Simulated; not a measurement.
# Li_Mg in MgO (Fm-3m), charge −1

One charge state (−1) of a substitutional impurity in MgO (Fm-3m), run in a cell of 54 host atoms with 1 Mg taken out and 1 Li put in.

Main program and level: unnamed code; plane-wave PAW DFT, r2SCAN; relaxation and single points of a defect supercell at fixed charge in a uniform background.

### 1. The structure

The cell holds 54 atoms: 26 Mg, 27 O and 1 Li. Cell: a = 8.925 Å, b = 8.925 Å, c = 8.925 Å, α = 60.0°, β = 60.0°, γ = 60.0°. It derives from MgO (space group Fm-3m). Nearest the centre at fractional (0.667, 0.667, 0.333): Li51 at 0.00 Å, O28 at 2.10 Å, O44 at 2.10 Å, O32 at 2.10 Å, O34 at 2.10 Å, O46 at 2.10 Å, O50 at 2.10 Å, Mg9 at 2.98 Å. The cell carries charge −1.

Known beforehand: the electronic dielectric constant, 3.24, and the static one, 10.37, from a response run on this crystal (DFPT, PBEsol) at that run's own cell.

The cell's shortest repeat is 8.9 Å.

### 2. Relaxing the atoms, r2SCAN

Random displacements of about 0.05 Å break the site symmetry at the start, so that the relaxation can reach a distorted minimum if there is one. Forces are taken at one point at (¼, ¼, ¼). The cell holds 1 electron more than the neutral one, with a uniform background that keeps it neutral on the whole.

Contents of qm1.relax/input.yaml:

```yaml
crystal:
  lattice:
    - [0.0, 6.31124291, 6.31124291]
    - [6.31124291, 0.0, 6.31124291]
    - [6.31124291, 6.31124291, 0.0]
  atoms:
    - { symbol: Mg, position: [0.0, 0.0, 0.0] }
    - { symbol: O, position: [0.16666667, 0.16666667, 0.16666667] }
    - { symbol: Mg, position: [0.0, 0.0, 0.33333333] }
    - { symbol: O, position: [0.16666667, 0.16666667, 0.5] }
    - { symbol: Mg, position: [0.0, 0.0, 0.66666667] }
    - { symbol: O, position: [0.16666667, 0.16666667, 0.83333333] }
    - { symbol: Mg, position: [0.0, 0.33333333, 0.0] }
    - { symbol: O, position: [0.16666667, 0.5, 0.16666667] }
    - { symbol: Mg, position: [0.0, 0.33333333, 0.33333333] }
    - { symbol: O, position: [0.16666667, 0.5, 0.5] }
    - { symbol: Mg, position: [0.0, 0.33333333, 0.66666667] }
    - { symbol: O, position: [0.16666667, 0.5, 0.83333333] }
    - { symbol: Mg, position: [0.0, 0.66666667, 0.0] }
    - { symbol: O, position: [0.16666667, 0.83333333, 0.16666667] }
    - { symbol: Mg, position: [0.0, 0.66666667, 0.33333333] }
    - { symbol: O, position: [0.16666667, 0.83333333, 0.5] }
    - { symbol: Mg, position: [0.0, 0.66666667, 0.66666667] }
    - { symbol: O, position: [0.16666667, 0.83333333, 0.83333333] }
    - { symbol: Mg, position: [0.33333333, 0.0, 0.0] }
    - { symbol: O, position: [0.5, 0.16666667, 0.16666667] }
    - { symbol: Mg, position: [0.33333333, 0.0, 0.33333333] }
    - { symbol: O, position: [0.5, 0.16666667, 0.5] }
    - { symbol: Mg, position: [0.33333333, 0.0, 0.66666667] }
    - { symbol: O, position: [0.5, 0.16666667, 0.83333333] }
    - { symbol: Mg, position: [0.33333333, 0.33333333, 0.0] }
    - { symbol: O, position: [0.5, 0.5, 0.16666667] }
    - { symbol: Mg, position: [0.33333333, 0.33333333, 0.33333333] }
    - { symbol: O, position: [0.5, 0.5, 0.5] }
    - { symbol: Mg, position: [0.33333333, 0.33333333, 0.66666667] }
    - { symbol: O, position: [0.5, 0.5, 0.83333333] }
    - { symbol: Mg, position: [0.33333333, 0.66666667, 0.0] }
    - { symbol: O, position: [0.5, 0.83333333, 0.16666667] }
    - { symbol: Mg, position: [0.33333333, 0.66666667, 0.33333333] }
    - { symbol: O, position: [0.5, 0.83333333, 0.5] }
    - { symbol: Mg, position: [0.33333333, 0.66666667, 0.66666667] }
    - { symbol: O, position: [0.5, 0.83333333, 0.83333333] }
    - { symbol: Mg, position: [0.66666667, 0.0, 0.0] }
    - { symbol: O, position: [0.83333333, 0.16666667, 0.16666667] }
    - { symbol: Mg, position: [0.66666667, 0.0, 0.33333333] }
    - { symbol: O, position: [0.83333333, 0.16666667, 0.5] }
    - { symbol: Mg, position: [0.66666667, 0.0, 0.66666667] }
    - { symbol: O, position: [0.83333333, 0.16666667, 0.83333333] }
    - { symbol: Mg, position: [0.66666667, 0.33333333, 0.0] }
    - { symbol: O, position: [0.83333333, 0.5, 0.16666667] }
    - { symbol: Mg, position: [0.66666667, 0.33333333, 0.33333333] }
    - { symbol: O, position: [0.83333333, 0.5, 0.5] }
    - { symbol: Mg, position: [0.66666667, 0.33333333, 0.66666667] }
    - { symbol: O, position: [0.83333333, 0.5, 0.83333333] }
    - { symbol: Mg, position: [0.66666667, 0.66666667, 0.0] }
    - { symbol: O, position: [0.83333333, 0.83333333, 0.16666667] }
    - { symbol: Li, position: [0.66666667, 0.66666667, 0.33333333] }
    - { symbol: O, position: [0.83333333, 0.83333333, 0.5] }
    - { symbol: Mg, position: [0.66666667, 0.66666667, 0.66666667] }
    - { symbol: O, position: [0.83333333, 0.83333333, 0.83333333] }
  host:
    repeats: [3, 3, 3]
    atoms:
      - { symbol: Mg, position: [0.0, 0.0, 0.0] }
      - { symbol: O, position: [0.5, 0.5, 0.5] }
total_charge: -1
basis:
  ecutwfc: 500
  xc_grid: 2
hamiltonian:
  xc: r2scan
  pseudopotentials: { kind: paw, paw: { folder: soft_1 } }
kpoints:
  mp_grid: { grid: [1, 1, 1], shift: [0.25, 0.25, 0.25] }
scf:
  occupations: { method: fixed }
  max_iter: 100
output:
  forces: true
  charged_corrections:
    epsilon: 3.24
    static_epsilon: 10.37
    defect_position: [0.666667, 0.666667, 0.333333]
relax:
  f_tol: 0.02
  max_steps: 80
  random_displacement: { amplitude: 0.05, seed: 3691 }
checkpoint:
  write: "../qm1.relax.run"
  compress: false
  write_wavefunctions: true
  write_every: 100000
```

The run is started by

```bash
$ dft run input.yaml --threads 4 --pin off --max-ram 7536MiB --backend cpu --events-out ev --progress --plain --runs-dir out
```

Numbers of over 12 decimals in the logs are rounded to 6 here.

Log:

```text
[... repeated set-up lines and file paths are left out, and long positions are rounded to six places ...]
Engine: dft, x86_64-unknown-linux-gnu
Pseudopotentials: kind: paw
Pseudopotential: Mg, paw, valence charge 10, recommended cutoff 500 eV (meta_gga), soft_1/Mg.paw
Pseudopotential: O, paw, valence charge 6, recommended cutoff 500 eV (meta_gga), soft_1/O.paw
Pseudopotential: Li, paw, valence charge 3, recommended cutoff 500 eV (meta_gga), soft_1/Li.paw
Functional definition: r2SCAN
  parameter k0 = 0.174
  parameter k1 = 0.065
  parameter a1 = 4.9479
  exchange = r2scan_x(k0 = k0, k1 = k1, a1 = a1)
  correlation = r2scan_c
Crystal: 54 atoms, lattice volume = 502.776 Å³
Basis set: ecut = 500 eV, 12675 PW (Γ), exchange–correlation on 144×144×144 points (8 copies of the dense FFT grid, shifted against one another)
Bands: 267, of which v1, the nominal top of the filled ones, is band 213 counted from 1 (212 counted from 0)
Symmetry: 1 space group operations
k-points: 1
Non-local potential: Mg, projectors of the file, l = 0: 3, l = 1: 2, l = 2: 1
Non-local potential: O, projectors of the file, l = 0: 2, l = 1: 2, l = 2: 1
Non-local potential: Li, projectors of the file, l = 0: 3, l = 1: 2, l = 2: 1
PAW form: soft (Blöchl's): semilocal exchange-correlation on the pseudo side does not see the compensation charge
PAW frozen core: Mg, regenerated for the run's functional (the file was generated under x = pbe(κ = 0.804, μ = 0.219515), c = pbe(β = 0.066725))
PAW frozen core: O, regenerated for the run's functional (the file was generated under x = pbe(κ = 0.804, μ = 0.219515), c = pbe(β = 0.066725))
PAW one-centre angular grid: Mg, 302 points (default); XC on 224 Gauss nodes
PAW one-centre angular grid: O, 302 points (default); XC on 160 Gauss nodes
PAW one-centre angular grid: Li, 302 points (default); XC on 295 of its mesh's 2161 points in the sphere
Initial density: superposition of atomic densities (chi_scale 0.1, normalization cell, long waves kept (reshape's long-wave potential 0.17 eV rms))
Initial wavefunctions: pseudopotential atomic-orbital guess
Functional: x = r2scan, c = r2scan; τ floored in thin density (d = 2e-4 eV/Å³)
SCF iter   1: F=—  HF=-65708.374573 eV  |F-HF|=—  |Δ(HF+E_count)|=         —  Δρ=7.44e-2  dr2=1.47e1  dr2_τ=1.92e0  ethr=3.10e-3  ⟨swp⟩=6.0  Hψ=760  notcnv=0  defer=52
preconditioner: auto → Resta (q_TF=auto, 2.654 Å⁻¹)  ε∞=3.0  [insulator: Δε(μ)=5.288 eV  Ē_g=17.185 eV  n_scr=168 (ndim 8)  ℏωp=24.3 eV  f_vac=0.000  ε∞_Penn≈3.0]
SCF iter   2: F=—  HF=-65716.390585 eV  |F-HF|=—  |Δ(HF+E_count)|=    8.02e0  Δρ=3.85e-2  dr2=4.56e0  dr2_τ=2.41e-1  ethr=3.10e-3  ⟨swp⟩=2.0  Hψ=477  notcnv=0  defer=47
SCF iter   3: F=—  HF=-65719.888544 eV  |F-HF|=—  |Δ(HF+E_count)|=    3.50e0  Δρ=9.14e-3  dr2=2.16e-1  dr2_τ=3.27e-2  ethr=1.07e-3  ⟨swp⟩=2.0  Hψ=394  notcnv=0  defer=52
SCF iter   4: F=—  HF=-65720.047449 eV  |F-HF|=—  |Δ(HF+E_count)|=   1.59e-1  Δρ=3.16e-3  dr2=3.96e-2  dr2_τ=5.39e-3  ethr=5.07e-5  ⟨swp⟩=3.0  Hψ=326  notcnv=0  defer=52
SCF iter   5: F=—  HF=-65720.043964 eV  |F-HF|=—  |Δ(HF+E_count)|=   3.49e-3  Δρ=7.21e-4  dr2=1.29e-3  dr2_τ=1.24e-4  ethr=9.30e-6  ⟨swp⟩=2.0  Hψ=393  notcnv=0  defer=52
SCF iter   6: F=—  HF=-65720.046800 eV  |F-HF|=—  |Δ(HF+E_count)|=   2.84e-3  Δρ=2.29e-4  dr2=1.85e-4  dr2_τ=2.25e-5  ethr=3.03e-7  ⟨swp⟩=2.0  Hψ=332  notcnv=0  defer=52
SCF iter   7: F=-65720.046793 eV  HF=-65720.046788 eV  |F-HF|=5.02e-6  |Δ(HF+E_count)|=   1.18e-5  Δρ=5.07e-5  dr2=5.47e-6  dr2_τ=9.07e-7  ethr=2.35e-9  ⟨swp⟩=3.0  Hψ=857  notcnv=0
SCF 1 converged in 7 iterations: F = -65720.046793 eV  dr2 = 5.47e-6
  greatest PAW one-centre occupation: 1.000 electrons in one spin orbital (limit 2), on the Mg atom at site 8 (counted from 0), in its partial waves of l = 0
relax step   1: F+E_penalty+E_count = -65720.04679309 eV  Δ(F+E_penalty+E_count) = +0.000e0 eV  max|allowed force component| = 1.548e0 eV/Å  Δτ_max = 0.0000 Å  (7 SCF iters, dr2 threshold 1.00e-5 eV, accepted)
[... the SCF cycles and remarks between the steps are left out from here to the last step ...]
relax step   2: F+E_penalty+E_count = -65720.80372695 eV  Δ(F+E_penalty+E_count) = -7.569e-1 eV  max|allowed force component| = 6.685e-1 eV/Å  Δτ_max = 0.0513 Å  (6 SCF iters, dr2 threshold 1.00e-4 eV, accepted)
relax step   3: F+E_penalty+E_count = -65721.10857394 eV  Δ(F+E_penalty+E_count) = -3.048e-1 eV  max|allowed force component| = 3.309e-2 eV/Å  Δτ_max = 0.0560 Å  (6 SCF iters, dr2 threshold 2.79e-5 eV, accepted)
relax step   4: F+E_penalty+E_count = -65721.10857457 eV  Δ(F+E_penalty+E_count) = -6.308e-7 eV  max|allowed force component| = 3.303e-2 eV/Å  Δτ_max = 0.0000 Å  (3 SCF iters, accepted)
SCF iter   1: F=—  HF=-65721.108925 eV  |F-HF|=—  |Δ(HF+E_count)|=         —  Δρ=3.79e-4  dr2=4.40e-4  dr2_τ=3.58e-3  ethr=1.30e-6  ⟨swp⟩=5.0  Hψ=472  notcnv=0  defer=52
SCF iter   2: F=—  HF=-65721.108929 eV  |F-HF|=—  |Δ(HF+E_count)|=   3.91e-6  Δρ=2.10e-4  dr2=1.44e-4  dr2_τ=1.04e-5  ethr=1.03e-7  ⟨swp⟩=2.0  Hψ=393  notcnv=0  defer=52
SCF iter   3: F=—  HF=-65721.108956 eV  |F-HF|=—  |Δ(HF+E_count)|=   2.63e-5  Δρ=4.37e-5  dr2=5.32e-6  dr2_τ=1.37e-6  ethr=3.37e-8  ⟨swp⟩=2.0  Hψ=435  notcnv=0  defer=46
SCF iter   4: F=—  HF=-65721.109527 eV  |F-HF|=—  |Δ(HF+E_count)|=   5.72e-4  Δρ=1.87e-5  dr2=7.87e-7  dr2_τ=9.88e-8  ethr=1.25e-9  ⟨swp⟩=2.0  Hψ=329  notcnv=0  defer=45
SCF iter   5: F=—  HF=-65721.109528 eV  |F-HF|=—  |Δ(HF+E_count)|=   4.92e-7  Δρ=6.74e-6  dr2=1.57e-7  dr2_τ=1.96e-8  ethr=1.85e-10  ⟨swp⟩=2.0  Hψ=409  notcnv=0  defer=45
SCF iter   6: F=-65721.109528 eV  HF=-65721.109528 eV  |F-HF|=2.18e-10  |Δ(HF+E_count)|=   2.14e-8  Δρ=1.38e-6  dr2=5.40e-9  dr2_τ=7.17e-10  ethr=2.35e-11  ⟨swp⟩=4.0  Hψ=700  notcnv=0
SCF 5 converged in 6 iterations: F = -65721.109528 eV  dr2 = 5.40e-9
relax step   5: F+E_penalty+E_count = -65721.10952782 eV  Δ(F+E_penalty+E_count) = -9.533e-4 eV  max|allowed force component| = 2.174e-3 eV/Å  Δτ_max = 0.0049 Å  (6 SCF iters, accepted)
NSCF: frozen V_eff on 1 k-points
the band table was solved once a step of the walk had ended and its energy, with any forces and stress, was formed, with the checks that follow a solve (1102 applications of the Hamiltonian). They found nothing against the state; [...]
iter 1 solved again at ethr=1.27e-12 eV; its pass at ethr=3.10e-3 eV (dr2=5.41e-9 eV) is discarded
SCF iter   1: F=—  HF=-65721.109528 eV  |F-HF|=—  |Δ(HF+E_count)|=         —  Δρ=1.38e-6  dr2=5.42e-9  dr2_τ=7.18e-10  ethr=1.27e-12  ⟨swp⟩=3.0  Hψ=1025  notcnv=0
SCF iter   2: F=-65721.109528 eV  HF=-65721.109528 eV  |F-HF|=4.95e-10  |Δ(HF+E_count)|=   1.08e-9  Δρ=5.81e-7  dr2=8.87e-10  dr2_τ=1.13e-10  ethr=1.27e-12  ⟨swp⟩=2.0  Hψ=484  notcnv=0
SCF 6 converged in 2 iterations: F = -65721.109528 eV  dr2 = 8.87e-10
NSCF: frozen V_eff on 1 k-points
the band table was solved once a step of the walk had ended and its energy, with any forces and stress, was formed, with the checks that follow a solve (782 applications of the Hamiltonian). They found nothing against the state; [...]
SCF converged after 2 iterations
Free energy (F): -65721.109528 eV
Harris-Foulkes:  -65721.109528 eV  (|F-HF|=4.95e-10)
Internal energy: -65721.109528 eV  (E = F + TS)
E sigma→0 (E₀):  -65721.109528 eV
Fermi energy:    7.520484 eV
--- Per-component energies (eV) ---
  E_band       = -8278.809707
  E_kinetic    = 6560.621772
  E_local      = -44968.907999  (includes V_loc(G=0)·N_el)
  E_nonlocal   = 6447.848966
  E_hartree    = 15005.127377
  E_xc         = -2656.417550
  E_vxc        = -3826.351115  (∫ρ·V_xc dr)
  E_paw        = -12389.773855  (= ΣΔE_a)
  E_vpaw       = -2746.604507  (= ΣTr[D̂ρ^β])
  E_aug_tail   = 0.008023  (compensation charges beyond the density's cutoff)
  E_vtau       = 244.320576  (kinetic-family band-sum trace: ∫τ·v_τ [+ j·A + Jᵃ·Aᵃ] dr)
  E_ewald      = -33718.072442
  E_core_change = -1.543820  (= ΣΔE_core)
  E_smearing   = -0.000000  (= −TS)
  E_closure    = 0.000000  (closes the sum)
  E_deformation_potential = -18.180670  (in the stress; not in F)
  Σ components = -65721.109528   (vs F -65721.109528, Δ=0.00e0)
--- Forces (eV/Å), atoms counted from 1 ---
  atom   1  Mg    -0.00083901     0.00105587     0.00083058
  atom   2  O      0.00053154     0.00082458     0.00084297
  [... 25 atoms left out ...]
  atom  28  O     -0.00101854    -0.00003186     0.00074737
  [... 3 atoms left out ...]
  atom  32  O     -0.00006611     0.00076219    -0.00064370
  [... 1 atom left out ...]
  atom  34  O     -0.00069141     0.00083924     0.00068596
  atom  35  Mg     0.00045487    -0.00004447    -0.00019617
  [... 8 atoms left out ...]
  atom  44  O      0.00112414     0.00043719    -0.00097504
  [... 1 atom left out ...]
  atom  46  O      0.00017688    -0.00102436     0.00204075
  atom  47  Mg    -0.00022898    -0.00085013    -0.00045098
  [... 2 atoms left out ...]
  atom  50  O      0.00079843     0.00175605    -0.00100487
  atom  51  Li    -0.00061215    -0.00049754    -0.00072853
  [... 1 atom left out ...]
  atom  53  Mg    -0.00199003    -0.00106962     0.00010231
  [... 1 atom left out ...]
  max |Σ_I F_I| component: 1.56e-2 eV/Å
--- Charged-cell corrections in eV (Makov–Payne, q = -1.000 e, ε = 10.370) ---
  F (periodic)     = -65721.109528  (uncorrected; the corrections below are reported, never added to it)
  E_corr1          = +0.252188  (monopole, q²α_M/2εL)
  F Makov-Payne    = -65720.857340  (F + E_corr1; no measured alignment; for a localised charge, not one spread in a band: unchecked)
  no potential alignment in this run, which stands beside a crystal: run the host's input off dft write-host-input, and read the two finished runs by dft place-levels (neither reads a slab, a wire or a sheet, whose cell leaves a vacuum)
--- Band table (eV) ---
  k-point 0: bands = ["-67.5825", "-67.5824", "-67.5801", "-67.5800", [... 259 left out ...] "21.0077", "21.2054", "21.2409", "21.2634"]
--- Relaxed structure (5 steps of the walk, 5 accepted, 0 SCFs on fresh bases) ---
  F+E_penalty+E_count = -65721.10952782 eV   max|allowed force component| = 2.174e-3 eV/Å
  atoms:
    - { symbol: Mg, position: [-0.000183, -0.000410, 0.000735] }
    - { symbol: O, position: [0.166890, 0.166643, 0.167220] }
    [... 25 atoms left out ...]
    - { symbol: O, position: [0.496056, 0.495804, 0.504476] }
    [... 3 atoms left out ...]
    - { symbol: O, position: [0.496060, 0.837465, 0.162794] }
    [... 1 atom left out ...]
    - { symbol: O, position: [0.496071, 0.837480, 0.504490] }
    - { symbol: Mg, position: [0.337765, 0.666625, 0.662802] }
    [... 8 atoms left out ...]
    - { symbol: O, position: [0.837716, 0.495816, 0.162788] }
    [... 1 atom left out ...]
    - { symbol: O, position: [0.837715, 0.495818, 0.504510] }
    - { symbol: Mg, position: [0.666900, 0.337499, 0.662811] }
    [... 2 atoms left out ...]
    - { symbol: O, position: [0.837717, 0.837492, 0.162822] }
    - { symbol: Li, position: [0.666890, 0.666673, 0.333643] }
    [... 1 atom left out ...]
    - { symbol: Mg, position: [0.666871, 0.666631, 0.662789] }
    [... 1 atom left out ...]
```

Wall time 56 s (4 threads of Intel Xeon Platinum 8259CL at 2.50GHz (Skylake/Cascade Lake), shared host); peak memory 1.6 GiB; 3.2 min of CPU time.

Relaxation path:

| step | energy less that of the first step (eV) | largest force component (eV/Å) |
| --- | --- | --- |
| 1 | 0.0000 | 1.5479 |
| 2 | -0.7569 | 0.6685 |
| 3 | -1.0618 | 0.0331 |
| 4 | -1.0618 | 0.0330 |
| 5 | -1.0627 | 0.0022 |

The atoms that moved most (Å, from the sites as typed, ahead of the random displacement, the mean shift of all atoms taken out):

| atom | dx | dy | dz | length |
| --- | --- | --- | --- | --- |
| O32 | 0.000 | -0.053 | 0.000 | 0.053 |
| O44 | -0.053 | 0.000 | 0.000 | 0.053 |
| O28 | 0.000 | 0.000 | -0.053 | 0.053 |
| O46 | 0.000 | 0.053 | 0.000 | 0.053 |
| O34 | 0.053 | 0.000 | 0.000 | 0.053 |
| O50 | 0.000 | 0.000 | 0.053 | 0.053 |
| Mg15 | 0.000 | -0.027 | -0.027 | 0.038 |
| Mg45 | 0.027 | 0.000 | 0.027 | 0.038 |

The largest force component ends at 0.0022 eV/Å, within the tolerance of 0.02 eV/Å. The energy fell by 1.06 eV, counted from the randomly displaced start.

Neighbours of Li51 at the end:

| atom | distance (Å) |
| --- | --- |
| O50 | 2.156 |
| O34 | 2.156 |
| O32 | 2.156 |
| O46 | 2.157 |
| O28 | 2.157 |
| O44 | 2.157 |
| Mg15 | 2.937 |
| Mg39 | 2.937 |
| Mg33 | 2.937 |
| Mg53 | 2.938 |
| Mg45 | 2.938 |
| Mg21 | 2.938 |
| Mg49 | 2.938 |
| Mg37 | 2.938 |
| Mg35 | 2.938 |
| Mg13 | 2.938 |

[end of part 1 of 2]

[Logs are printed without paths, hosts, clocks, repeated set-up lines and the standing remarks that a program may print on its own settings, such as how far it seeks lower states.]

[Hosts, paths, dates, database ids (printed as entryN), source tags and the programs' standing remarks are cut or masked in the printed files.]

[A defect's name tells the site on which it was built; relaxed atoms can leave that site.]

[For some hosts the program warned that the k-mesh of the response run may be too coarse for force constants and the static dielectric constant; such warnings are not shown here.]
